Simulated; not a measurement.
# Optical spectrum of CuO2, level by level, part 2 of 2

How far do the settings move the optical read-outs of CuO2?

DFT, PBE, plane-wave PAW, default files, scalar-relativistic, independent-particle optical response without local fields.

So far. Step 4 (Line width, 0.3 eV): The strongest peak goes from 2.02 to 1.99 eV, at about the same cost. Step 5 (Functional LDA): The strongest peak goes from 2.02 to 1.98 eV, at about the same cost.

### Step 7. Coarser mesh, 10×8×1

A change of the response mesh tests the sum over the zone.

Input file input.yaml:

```yaml
crystal:
  lattice:
    - [2.7930348982, 0.0, 0.0]
    - [0.0, 4.296594874, 0.0]
    - [0.0, 0.0, 19.07]
  atoms:
    - { symbol: Cu, position: [0.0, 0.0, 0.5450151246] }
    - { symbol: Cu, position: [0.5, 0.5, 0.4549848754] }
    - { symbol: O, position: [0.0, 0.5, 0.5215891471] }
    - { symbol: O, position: [0.0, 0.5, 0.3934065913] }
    - { symbol: O, position: [0.5, 0.0, 0.4784108529] }
    - { symbol: O, position: [0.5, 0.0, 0.6065934087] }
kpoints:
  mp_grid: { grid: [12, 8, 1] }
scf:
  occupations: { method: fermi_dirac, width: 0.1 }
hamiltonian:
  xc: pbe
  pseudopotentials: { kind: paw }
output:
  optics:
    e_range: [0, 12]
    de: 0.05
    sigma: 0.1
    drude_damping: 0.03
    nscf_kmesh: { grid: [10, 8, 1] }
    bands: { spectra_wanted_up_to: 12 }
```

The run is started by

```bash
dft run input.yaml --threads 4 --pin off --max-ram 8192MiB --backend cpu --events-out ev --progress --plain --runs-dir out
```

Numbers of over 12 decimals in the logs are rounded to 6 here.

Output:

```text
[...]
Crystal: 6 atoms, lattice volume = 228.850 Å³
Basis set: ecut = 420 eV, 4481 PW (Γ)
Bands: 38, of which v1, the nominal top of the filled ones, is band 31 counted from 1 (30 counted from 0)
[...]
k-points: 35 of 96
[...]
SCF 1 converged in 13 iterations: F = -15510.258106 eV  dr2 = 1.78e-12
[...]
SCF converged after 13 iterations
Free energy (F): -15510.258106 eV
[...]
Fermi energy:    -3.946251 eV
[...]
(head of the table of spectra)
# intraband_term = drude
# n_periodic_directions = 2
[...]
# eps1_interband_at_0_completed(xx yy zz) = 12.592112 17.209288 11.383186
# k_sum = mesh_cells
# eps2_relative_error = 0.0009
# drude_weight_relative_error = 0.0042
# eps1_interband_at_0_relative_error = 0.0061
# f_sum_interband_n_eff(xx yy zz) = 17.049451 13.684283 15.660799
# f_sum_interband_n_eff_momentum_only(xx yy zz) = 14.977408 12.651480 14.351386
# fermi_ev = -3.947310
# fermi_mp_grid = 10 8 1
# fermi_mp_shift = 0 0 0
# occupation_method = fermi_dirac
# smearing_width_ev = 1e-1
# drude_damping_ev = 3e-2
[...]
# drude_plasma_energy_ev(xx yy zz) = 0.916279 2.357969 0.000000
# f_sum_intraband_n_eff(xx yy zz) = 0.139345 0.922811 0.000000
# f_sum_n_eff(xx yy zz) = 17.188797 14.607094 15.660799 of n_electrons = 62.000000
```

Elapsed: 52 s, on 4 threads of Arm Neoverse V1, shared host; peak memory 1.4 GiB.

Read-outs, printed or worked out from the files:

| Item | Value |
| --- | --- |
| strongest absorbance peak | 2.020 eV |
| peak absorbance | 21.28 % |
| bands summed | 64 |
| spectra valid up to | 17.48 eV |
| program's estimate of the k-sum error in Im epsilon | 0.09 % |
| electrons in the f-sum | 17.19 |

The absorbance of the free sheet, E ∥ x has structure finer than the step of the table below, so its rows give means over 0.25 eV, whole bins alone (the curve runs from 0.3 to 12 eV). Peaks (eV: height): base run 0.750: 6.24, 1.550: 19.6, 2.000: 21.1, 2.750: 16.0, 10.700: 5.75; coarser mesh, 10×8×1 0.750: 6.25, 1.550: 19.6, 2.000: 21.1, 2.750: 16.0, 10.700: 5.75.

The runs together, line E ∥ x. The absorbance of the free sheet, E ∥ x by photon energy; means over each step:

```csv
photon energy (eV),base run (%),"coarser mesh, 10×8×1 (%)"
0.50,2.22,2.22
0.75,5.36,5.36
1.00,2.18,2.18
1.25,2.21,2.21
1.50,14.3,14.3
1.75,14.4,14.4
2.00,19.1,19.1
2.25,13.4,13.4
2.50,8.52,8.52
2.75,14.9,14.9
3.00,10.4,10.4
3.25,6.97,6.97
3.50,5.80,5.80
3.75,5.36,5.36
4.00,5.06,5.06
4.25,2.75,2.75
4.50,1.30,1.30
4.75,1.36,1.36
5.00,1.17,1.17
5.25,0.757,0.757
5.50,0.902,0.902
5.75,2.07,2.07
6.00,2.22,2.22
6.25,1.35,1.35
6.50,1.90,1.90
6.75,2.13,2.13
7.00,1.01,1.01
7.25,0.477,0.477
7.50,0.252,0.253
7.75,1.09,1.09
8.00,2.30,2.30
8.25,2.20,2.20
8.50,2.06,2.06
8.75,1.91,1.91
9.00,1.80,1.79
9.25,1.78,1.78
9.50,2.04,2.04
9.75,2.34,2.34
10.00,2.48,2.48
10.25,2.92,2.92
10.50,4.22,4.23
10.75,5.40,5.40
11.00,4.05,4.05
11.25,2.66,2.66
11.50,2.84,2.84
11.75,3.05,3.05
```

The strongest peak stays at 2.02 eV, in 45 % of the base run's time.

### Step 8. Cutoff, 300 eV

Against step 3, at the same geometry, the cutoff changes.

A check of the basis size.

input.yaml: that of step 7 with these lines changed.

```diff
@@ -19,2 +19,4 @@
   pseudopotentials: { kind: paw }
+basis:
+  ecutwfc: 300
 output:
@@ -25,3 +27,3 @@
     drude_damping: 0.03
-    nscf_kmesh: { grid: [10, 8, 1] }
+    nscf_kmesh: { grid: [18, 12, 1] }
     bands: { spectra_wanted_up_to: 12 }
```

A lower cutoff is cheaper; the question is how far the property drifts.

Output:

```text
Warning: basis.ecutwfc = 300 eV is below the records' recommended 420 eV, and the density's cutoff is lower with it unless basis.ecutrho_ratio is high enough to keep the records' density cutoff: compare with a run at a higher cutoff
[...]
Crystal: 6 atoms, lattice volume = 228.850 Å³
Basis set: ecut = 300 eV, 2655 PW (Γ)
Bands: 38, of which v1, the nominal top of the filled ones, is band 31 counted from 1 (30 counted from 0)
[...]
k-points: 35 of 96
[...]
SCF 1 converged in 16 iterations: F = -15507.816127 eV  dr2 = 1.53e-13
[...]
SCF converged after 16 iterations
Free energy (F): -15507.816127 eV
[...]
Fermi energy:    -3.976568 eV
[...]
(head of the table of spectra)
# intraband_term = drude
# n_periodic_directions = 2
[...]
# eps1_interband_at_0_completed(xx yy zz) = 12.576807 16.880955 11.665446
# k_sum = mesh_cells
# eps2_relative_error = 0.0005
# drude_weight_relative_error = 0.0041
# eps1_interband_at_0_relative_error = 0.0037
# f_sum_interband_n_eff(xx yy zz) = 16.901948 13.543932 15.522430
# f_sum_interband_n_eff_momentum_only(xx yy zz) = 14.936257 12.694027 14.302500
# fermi_ev = -3.977435
# fermi_mp_grid = 18 12 1
# fermi_mp_shift = 0 0 0
# occupation_method = fermi_dirac
# smearing_width_ev = 1e-1
# drude_damping_ev = 3e-2
[...]
# drude_plasma_energy_ev(xx yy zz) = 0.915300 2.342158 0.000000
# f_sum_intraband_n_eff(xx yy zz) = 0.139048 0.910478 0.000000
# f_sum_n_eff(xx yy zz) = 17.040995 14.454410 15.522430 of n_electrons = 62.000000
```

Wall time 68 s (4 threads); peak memory 1.4 GiB; 4.4 min of CPU time.

Numbers from this step:

```
strongest absorbance peak                           : 1.999 eV
peak absorbance                                     : 21.14 %
spectra valid up to                                 : 17.42 eV
program's estimate of the k-sum error in Im epsilon : 0.05 %
electrons in the f-sum                              : 17.04
```

The absorbance of the free sheet, E ∥ x has structure finer than the step of the table below, so its rows give means over 0.25 eV, whole bins alone (the curve runs from 0.3 to 12 eV). Peaks (eV: height): base run 0.750: 6.24, 1.550: 19.6, 2.000: 21.1, 2.750: 16.0, 10.700: 5.75; cutoff, 300 eV 0.750: 6.21, 1.550: 20.0, 2.000: 21.1, 2.750: 16.3, 10.750: 5.63.

The runs together, line E ∥ x. Table of absorbance of the free sheet, E ∥ x by photon energy; means over each step:

```csv
photon energy (eV),base run (%),"cutoff, 300 eV (%)"
0.50,2.22,2.16
0.75,5.36,5.32
1.00,2.18,2.29
1.25,2.21,2.44
1.50,14.3,15.1
1.75,14.4,14.5
2.00,19.1,19.4
2.25,13.4,13.1
2.50,8.52,8.70
2.75,14.9,15.1
3.00,10.4,9.71
3.25,6.97,6.79
3.50,5.80,5.62
3.75,5.36,5.34
4.00,5.06,4.84
4.25,2.75,2.59
4.50,1.30,1.34
4.75,1.36,1.31
5.00,1.17,1.06
5.25,0.757,0.675
5.50,0.902,0.930
5.75,2.07,2.15
6.00,2.22,2.03
6.25,1.35,1.32
6.50,1.90,2.09
6.75,2.13,1.87
7.00,1.01,0.886
7.25,0.477,0.421
7.50,0.252,0.255
7.75,1.09,1.42
8.00,2.30,2.26
8.25,2.20,2.11
8.50,2.06,1.96
8.75,1.91,1.84
9.00,1.80,1.75
9.25,1.78,1.90
9.50,2.04,1.99
9.75,2.34,2.18
10.00,2.48,2.40
10.25,2.92,2.97
10.50,4.22,3.78
10.75,5.40,5.31
11.00,4.05,4.25
11.25,2.66,2.86
11.50,2.84,2.69
11.75,3.05,2.87
```

The strongest peak goes from 2.02 to 2.00 eV, in 59 % of the base run's time.

### Step 9. Cost and result

Missteps, static runs and runs along another axis are left out of this table.

Times are for 4 threads of Arm Neoverse V1, shared host. Results by setting:

```csv
no.,run,strongest absorbance peak (eV),time,memory (GiB)
1,spectrum,2.020,1.9 min,1.9
2,"line width, 0.3 eV",1.989,1.8 min,1.9
3,functional LDA,1.977,1.7 min,1.9
4,"coarser mesh, 10×8×1",2.020,52 s,1.4
5,"cutoff, 300 eV",1.999,68 s,1.4
```

### Step 10. Results

| Property | Result |
| --- | --- |
| strongest absorbance peak | 2.02 eV |
| peak absorbance | 21.3 % |

In words: In the base run the highest peak of the absorbance, the carriers’ rise at the lowest energies apart, is 21.3 % of normally incident light, at 2.02 eV (E ∥ x, up to 12 eV). The carriers' damping of 0.03 eV is typed, not computed; it shapes the response at the lowest energies. The run has no spin polarisation; magnetic order or correlation, untested here, could change the spectrum. In the base run the cell is 19.1 Å high, and the in-plane polarisability is (ε − 1) times that height over 4π; a run in another cell uses its own height. The Fermi-Dirac width of 0.1 eV acts as an electron temperature of 1200 K in the carriers' term.

[Logs are printed without paths, hosts, clocks, repeated set-up lines and the standing remarks that a program may print on its own settings, such as how far it seeks lower states.]

[Hosts, paths, dates, database ids (printed as entryN), source tags and the programs' standing remarks are cut or masked in the printed files.]
